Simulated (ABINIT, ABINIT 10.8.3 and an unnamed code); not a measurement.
## NaI (Fm-3m): one GW calculation in two programs

Wanted: a cross-check of GW on NaI (Fm-3m) between programs and kinds of potentials.

Program: ABINIT 10.8.3 and the unnamed code. Level of theory: PBE and many-body steps on it, plane waves. Results are calculated unless marked as measured.

### 1. The starting structure

The structure is cubic, space group Fm-3m (No. 225). The conventional cell has a = 6.473 Å, b = 6.473 Å, c = 6.473 Å, α = 90.00°, β = 90.00°, γ = 90.00°. Na has 6 I at 3.24 Å nearest. I has 6 Na at 3.24 Å nearest. Farther neighbours and most contacts between anions are not listed.

The cell and positions come from the Crystallography Open Database and are kept as given unless a step says otherwise. Spin-orbit coupling is left out unless a step names it.

### 2. Empty states on the mesh, 4×4×4 mesh, 177 bands

This step: ABINIT 10.8.3; DFT, PBE, plane waves, norm-conserving pseudopotentials.

The sums over transitions need many empty states on a uniform mesh; this step solves for them.

run.abi

```
acell 3*1.0 Angstrom
rprim 
  0.000000000000 3.236400000000 3.236400000000
  3.236400000000 -0.000000000000 3.236400000000
  3.236400000000 3.236400000000 -0.000000000000
ntypat 2
znucl 11 53
natom 2
typat 1 2
xred 
  0.000000000000 0.000000000000 0.000000000000
  0.500000000000 0.500000000000 0.500000000000
pp_dirpath "pseudos"
pseudos "Na.upf, I.upf"
ecut 38
ngkpt 4 4 4
nshiftk 1
shiftk 0 0 0
kptopt 1
chksymbreak 0
iscf -2
irdden 1
istwfk *1
nband 177
nbdbuf 16
tolwfr 1e-09
nstep 60
prtvol 0
indata_prefix "in"
outdata_prefix "out"
tmpdata_prefix "tmp"
```

Command:

```console
$ OMP_NUM_THREADS=1 mpirun -n 4 abinit run.abi > log
```

Numbers of over 12 decimals in the logs are rounded to 6 here.

Log:

```text
.Version 10.8.3 of ABINIT. v10.8.2 released Aug 2026.

 Symmetries : space group Fm -3 m (#225); Bravais cF (face-center cubic)
[... echo of the input left out ...]
== DATASET  1 ==================================================================
-   mpi_nproc: 4, omp_nthreads: 1 (-1 if OMP is not activated)

--- !DatasetInfo
iteration_state: {dtset: 1, }
dimensions: {natom: 2, nkpt: 8, mband: 177, nsppol: 1, nspinor: 1, nspden: 1, mpw: 5124, }
cutoff_energies: {ecut:  38.0, pawecutdg:  -1.0, }
[...]
3.38638    3.38638    3.51961    3.52078    3.52078    3.52078    3.52119    3.52119
   3.57221    3.57221    3.57221    3.57275    3.76161    3.76161    3.76163    3.89881
   3.90273
 prteigrs : prtvol=0 or 1, do not print more k-points.

== END DATASET(S) ==============================================================
================================================================================

 -outvars: echo values of variables after computation  --------
            nband         177
             nkpt           8
          spgroup         225
 [... the other variables as echoed above ...]

 Calculation completed.
```

Elapsed: 2.4 min, on 4 MPI ranks of Arm Neoverse N1, shared host; peak memory 0.43 GiB; 9.5 min of CPU time.

Numbers from this step:

* gap: 3.639 eV
* k of the valence top: 0, 0, 0
* k of the conduction bottom: 0, 0, 0
* least direct gap: 3.639 eV
* k points computed: 8
* lowest point of the top converged band, above the valence top: 92.0409 eV

On this mesh the gap is 3.639 eV.

The density comes from a self-consistent run that is not shown.

### 3. Screening, 4×4×4 mesh, 70 bands, screening to 114.3 eV

The RPA dielectric matrix is built and inverted for each q.

This step: RPA screening on PBE, plane waves, norm-conserving pseudopotentials.

Changes to run.abi since step 2:

```diff
@@ -20,10 +20,11 @@
 chksymbreak 0
-iscf -2
-irdden 1
 istwfk *1
-nband 177
-nbdbuf 16
-tolwfr 1e-09
-nstep 60
-prtvol 0
+occopt 1
+irdwfk 1
+optdriver 3
+nband 70
+ecuteps 4.2
+inclvkb 2
+awtr 1
+symchi 1
 indata_prefix "in"
```

Log:

```text
.Version 10.8.3 of ABINIT. v10.8.2 released Aug 2026.

 Symmetries : space group Fm -3 m (#225); Bravais cF (face-center cubic)
[... echo of the input left out ...]
== DATASET  1 ==================================================================
-   mpi_nproc: 4, omp_nthreads: 1 (-1 if OMP is not activated)

--- !DatasetInfo
iteration_state: {dtset: 1, }
dimensions: {natom: 2, nkpt: 8, mband: 70, nsppol: 1, nspinor: 1, nspden: 1, mpw: 5124, }
cutoff_energies: {ecut:  38.0, pawecutdg:  -1.0, }
electrons: {nelect:   1.60000000E+01, charge:   0.00000000E+00, occopt:   1.00000000E+00, tsmear:   1.00000000E-02, }

 SCREENING: Calculation of the susceptibility and dielectric matrices

 Based on a program developped by R.W. Godby, V. Olevano, G. Onida, and L. Reining.
 Incorporated in ABINIT by V. Olevano, G.-M. Rignanese, and M. Torrent.
.Using double precision arithmetic ; gwpc =  8

[... cell and pseudopotentials left out ...]
--------------------------------------------------------------------------------

 ==== K-mesh for the wavefunctions ====
 Number of points in the irreducible wedge :     8
[... list of points left out ...]
 Together with 48 symmetry operations and time-reversal symmetry
 yields    64 points in the full Brillouin Zone.

 ==== Q-mesh for the screening function ====
 Number of points in the irreducible wedge :     8
[... list of points left out ...]
 Together with 48 symmetry operations and time-reversal symmetry
 yields    64 points in the full Brillouin Zone.

 setmesh: FFT mesh size selected  =    32x   32x   32
          total number of points  =        32768

 vcoul_init : cutoff-mode = AUXILIARY_FUNCTION
 q-points for optical limit:   1
     1)      0.000010    0.000020    0.000030

- screening: taking advantage of time-reversal symmetry
- Maximum band index for partially occupied states nbvw = 8
- Remaining bands to be divided among processors   nbcw = 62
- Number of bands treated by each node ~15

 Number of electrons calculated from density =   16.0000; Expected =   16.0000
 average of density, n =  0.034971
 r_s =    1.8970
 omega_plasma =   18.0389 [eV]

 calculating chi0 at frequencies [eV] :
  1    0.000000E+00    0.000000E+00
  2    0.000000E+00    1.803886E+01

--------------------------------------------------------------------------------
  q-point number  1        q = ( 0.000000, 0.000000, 0.000000) [r.l.u.]
--------------------------------------------------------------------------------
[... chi0 elements left out ...]
 For q-point:  0.000010 0.000020 0.000030
  dielectric constant =   3.2336
  dielectric constant without local fields =   3.9319

  Average fulfillment of the sum rule on Im[epsilon] for q-point    1 :     57.56  [%]
[... wings left out ...]
  q-point number  2        q = ( 0.250000, 0.000000, 0.000000) [r.l.u.]
--------------------------------------------------------------------------------
[... chi0 elements left out ...]
  Average fulfillment of the sum rule on Im[epsilon] for q-point    2 :     68.53  [%]

 [... 6 further q-points ...]
```

The job ended after 33 s (4 MPI ranks; peak memory 0.84 GiB; 2.2 min of CPU time).

Numbers from this step:

| Quantity | Value |
| --- | --- |
| ε∞ with local fields, on this mesh, along the program's q direction | 3.234 |
| the same without local fields | 3.932 |
| plasma frequency | 18.04 eV |
| plane waves in the screening matrix | 169 |

Local fields lower ε∞ by 18 %.

### 4. ABINIT, norm-conserving, Godby-Needs plasmon pole

The self-energy is evaluated for the states that the input lists, and the levels follow from it, in one-shot runs by the linearised quasiparticle equation.

This step: G0W0 on PBE, plane waves, norm-conserving pseudopotentials.

Changes to run.abi since step 3:

```diff
@@ -23,8 +23,15 @@
 irdwfk 1
-optdriver 3
+optdriver 4
 nband 70
+gwcalctyp 0
+ecutsigx 38
+symsigma 1
+nkptgw 1
+kptgw 
+  0.0000000000 0.0000000000 0.0000000000
+bdgw 
+  6 12
 ecuteps 4.2
-inclvkb 2
-awtr 1
-symchi 1
+irdscr 1
+ppmodel 1
 indata_prefix "in"
```

Log:

```text
.Version 10.8.3 of ABINIT. v10.8.2 released Aug 2026.

 Symmetries : space group Fm -3 m (#225); Bravais cF (face-center cubic)
[... echo of the input left out ...]
== DATASET  1 ==================================================================
-   mpi_nproc: 4, omp_nthreads: 1 (-1 if OMP is not activated)

--- !DatasetInfo
iteration_state: {dtset: 1, }
dimensions: {natom: 2, nkpt: 8, mband: 70, nsppol: 1, nspinor: 1, nspden: 1, mpw: 5124, }
cutoff_energies: {ecut:  38.0, pawecutdg:  -1.0, }
electrons: {nelect:   1.60000000E+01, charge:   0.00000000E+00, occopt:   1.00000000E+00, tsmear:   1.00000000E-02, }

 SIGMA: Calculation of the GW corrections

 Based on a program developped by R.W. Godby, V. Olevano, G. Onida, and L. Reining.
 Incorporated in ABINIT by V. Olevano, G.-M. Rignanese, and M. Torrent.
.Using double precision arithmetic ; gwpc =  8

[... cell and pseudopotentials left out ...]
--------------------------------------------------------------------------------

 ==== K-mesh for the wavefunctions ====
 Number of points in the irreducible wedge :     8
[... list of points left out ...]
 Together with 48 symmetry operations and time-reversal symmetry
 yields    64 points in the full Brillouin Zone.

 ==== Q-mesh for screening function ====
 Number of points in the irreducible wedge :     8
[... list of points left out ...]
 Together with 48 symmetry operations and time-reversal symmetry
 yields    64 points in the full Brillouin Zone.

 vcoul_init : cutoff-mode = AUXILIARY_FUNCTION
 q-points for optical limit:   1
     1)      0.000010    0.000020    0.000030
 setmesh: FFT mesh size selected  =    50x   50x   50
          total number of points  =       125000

 Number of electrons calculated from density =   16.0000; Expected =   16.0000
 average of density, n =  0.034971
 r_s =    1.8970
 omega_plasma =   18.0389 [eV]

 === KS Band Gaps ===
  >>>> For spin  1
   Minimum direct gap =   3.6392 [eV], located at k-point      :   0.0000  0.0000  0.0000
   Fundamental gap    =   3.6392 [eV], Top of valence bands at :   0.0000  0.0000  0.0000
                                       Bottom of conduction at :   0.0000  0.0000  0.0000
 SIGMA fundamental parameters:
 PLASMON POLE MODEL  1
 number of plane-waves for SigmaX                 5065
 number of plane-waves for SigmaC and W            169
 number of plane-waves for wavefunctions          5065
 number of bands                                    70
 number of independent spin polarizations            1
 number of spinorial components                      1
 number of k-points in IBZ                           8
 number of q-points in IBZ                           8
 number of symmetry operations                      48
 number of k-points in BZ                           64
 number of q-points in BZ                           64
 number of frequencies for dSigma/dE                 9
 frequency step for dSigma/dE [eV]                0.25
 number of omega for Sigma on real axis              0
 max omega for Sigma on real axis  [eV]           0.00
 zcut for avoiding poles [eV]                     0.10

 EPSILON^-1 parameters (SCR file):
 dimension of the eps^-1 matrix on file            169
 dimension of the eps^-1 matrix used               169
 number of plane-waves for wavefunctions          5065
 number of bands                                    70
 number of q-points in IBZ                           8
 number of frequencies                               2
 number of real frequencies                          1
 number of imag frequencies                          1

 matrix elements of self-energy operator (all in [eV])

 Perturbative Calculation

--- !SelfEnergy_ee
iteration_state: {dtset: 1, }
kpoint     : [   0.000,    0.000,    0.000, ]
spin       : 1
KS_gap     :    3.639
QP_gap     :    5.427
Delta_QP_KS:    1.788
data: !SigmaeeData |
     Band     E0 <VxcDFT>   SigX SigC(E0)      Z dSigC/dE  Sig(E)    E-E0       E
        6   0.107 -11.384 -14.313   1.540   0.803  -0.245 -12.499  -1.116  -1.008
        7   0.107 -11.384 -14.313   1.540   0.803  -0.245 -12.499  -1.116  -1.008
        8   0.107 -11.384 -14.313   1.540   0.803  -0.245 -12.499  -1.116  -1.008
        9   3.746  -7.312  -3.615  -2.896   0.840  -0.190  -6.640   0.672   4.418
       10   8.073  -7.141  -3.086  -3.173   0.829  -0.207  -6.410   0.731   8.804
       11   8.073  -7.141  -3.086  -3.173   0.829  -0.207  -6.410   0.731   8.804
       12   8.073  -7.141  -3.086  -3.173   0.829  -0.207  -6.410   0.731   8.804

== END DATASET(S) ==============================================================
================================================================================

 -outvars: echo values of variables after computation  --------
           etotal      0.0000000000E+00
            nband          70
             nkpt           8
          spgroup         225
 [... the other variables as echoed above ...]

 Calculation completed.
```

Run time: 7.4 s. Hardware: 4 MPI ranks; peak memory 0.71 GiB.

Numbers from this step:

| Property | Result |
| --- | --- |
| G0W0 gap on the points computed | 5.426 eV |
| starting gap on the mesh | 3.639 eV |
| k of the valence top | 0, 0, 0 |
| k of the conduction bottom | 0, 0, 0 |
| Z at the valence top | 0.803 |
| Z at the conduction bottom | 0.84 |
| least direct G0W0 gap on the computed points | 5.426 eV |

The gap on the mesh goes from 3.64 eV to 5.43 eV, a correction of +1.79 eV.

### 5. Screening, 4×4×4 mesh, 70 bands, screening to 114.3 eV

This step: RPA screening on PBE, plane waves, norm-conserving pseudopotentials.

Changes to run.abi since step 4:

```diff
@@ -23,15 +23,14 @@
 irdwfk 1
-optdriver 4
+optdriver 3
 nband 70
-gwcalctyp 0
-ecutsigx 38
-symsigma 1
-nkptgw 1
-kptgw 
-  0.0000000000 0.0000000000 0.0000000000
-bdgw 
-  6 12
 ecuteps 4.2
-irdscr 1
-ppmodel 1
+inclvkb 2
+awtr 1
+symchi 1
+gwcalctyp 2
+nfreqre 16
+freqremax 40 eV
+nfreqim 8
+spmeth 1
+nomegasf 120
 indata_prefix "in"
```

Log:

```text
.Version 10.8.3 of ABINIT. v10.8.2 released Aug 2026.

 Symmetries : space group Fm -3 m (#225); Bravais cF (face-center cubic)
[... echo of the input left out ...]
== DATASET  1 ==================================================================
-   mpi_nproc: 4, omp_nthreads: 1 (-1 if OMP is not activated)

--- !DatasetInfo
iteration_state: {dtset: 1, }
dimensions: {natom: 2, nkpt: 8, mband: 70, nsppol: 1, nspinor: 1, nspden: 1, mpw: 5124, }
cutoff_energies: {ecut:  38.0, pawecutdg:  -1.0, }
electrons: {nelect:   1.60000000E+01, charge:   0.00000000E+00, occopt:   1.00000000E+00, tsmear:   1.00000000E-02, }

 SCREENING: Calculation of the susceptibility and dielectric matrices

 Based on a program developped by R.W. Godby, V. Olevano, G. Onida, and L. Reining.
 Incorporated in ABINIT by V. Olevano, G.-M. Rignanese, and M. Torrent.
.Using double precision arithmetic ; gwpc =  8

[... cell and pseudopotentials left out ...]
--------------------------------------------------------------------------------

 ==== K-mesh for the wavefunctions ====
 Number of points in the irreducible wedge :     8
[... list of points left out ...]
 Together with 48 symmetry operations and time-reversal symmetry
 yields    64 points in the full Brillouin Zone.

 ==== Q-mesh for the screening function ====
 Number of points in the irreducible wedge :     8
[... list of points left out ...]
 Together with 48 symmetry operations and time-reversal symmetry
 yields    64 points in the full Brillouin Zone.

 setmesh: FFT mesh size selected  =    32x   32x   32
          total number of points  =        32768

 vcoul_init : cutoff-mode = AUXILIARY_FUNCTION
 q-points for optical limit:   1
     1)      0.000010    0.000020    0.000030

- screening: taking advantage of time-reversal symmetry
- Maximum band index for partially occupied states nbvw = 8
- Remaining bands to be divided among processors   nbcw = 62
- Number of bands treated by each node ~15

 Number of electrons calculated from density =   16.0000; Expected =   16.0000
 average of density, n =  0.034971
 r_s =    1.8970
 omega_plasma =   18.0389 [eV]

 calculating chi0 at frequencies [eV] :
  1    0.000000E+00    0.000000E+00
  2    2.666667E+00    0.000000E+00
  3    5.333333E+00    0.000000E+00
[...]
23    0.000000E+00    4.594183E+01
 24    0.000000E+00    6.468659E+01

--------------------------------------------------------------------------------
  q-point number  1        q = ( 0.000000, 0.000000, 0.000000) [r.l.u.]
--------------------------------------------------------------------------------
[... chi0 elements left out ...]
  [... further frequencies ...]

 No. of calculated frequencies >  15, stop printing
 For q-point:  0.000010 0.000020 0.000030
  dielectric constant =   3.2559
  dielectric constant without local fields =   3.9593

  Average fulfillment of the sum rule on Im[epsilon] for q-point    1 :     57.56  [%]
[... wings left out ...]
  q-point number  2        q = ( 0.250000, 0.000000, 0.000000) [r.l.u.]
--------------------------------------------------------------------------------
[... chi0 elements left out ...]
  [... further frequencies ...]

 No. of calculated frequencies >  15, stop printing
  Average fulfillment of the sum rule on Im[epsilon] for q-point    2 :     68.54  [%]

 [... 6 further q-points ...]
```

It took 42 s on 4 MPI ranks; peak memory 1 GiB; 2.8 min of CPU time.

This step gave:

```
ε∞ with local fields, on this mesh, along the program's q direction : 3.256
the same without local fields                                       : 3.959
plasma frequency                                                    : 18.04 eV
plane waves in the screening matrix                                 : 169
```

(Continued in part 2 of 2.)

[Paths, hosts, dates, memory and timing lines, banners, echoed tables and standing remarks are left out of the program output.]

[Logs are printed without paths, hosts, clocks, repeated set-up lines and the standing remarks that a program may print on its own settings, such as how far it seeks lower states.]

[Runs of the session that timed out or met a known fault of the program may be left out.]

[Hosts, paths, dates, database ids (printed as entryN), source tags and the programs' standing remarks are cut or masked in the printed files.]

[G0W0 gaps are taken among the corrected bands and points alone; a level outside them can change the order at an edge.]

[Where the unnamed code stands beside ABINIT at settings called matched, ABINIT's density can come from a denser mesh and the files from another edition; pairs whose starting gaps differed by over 0.03 eV were left out, so agreement reads better than it is.]
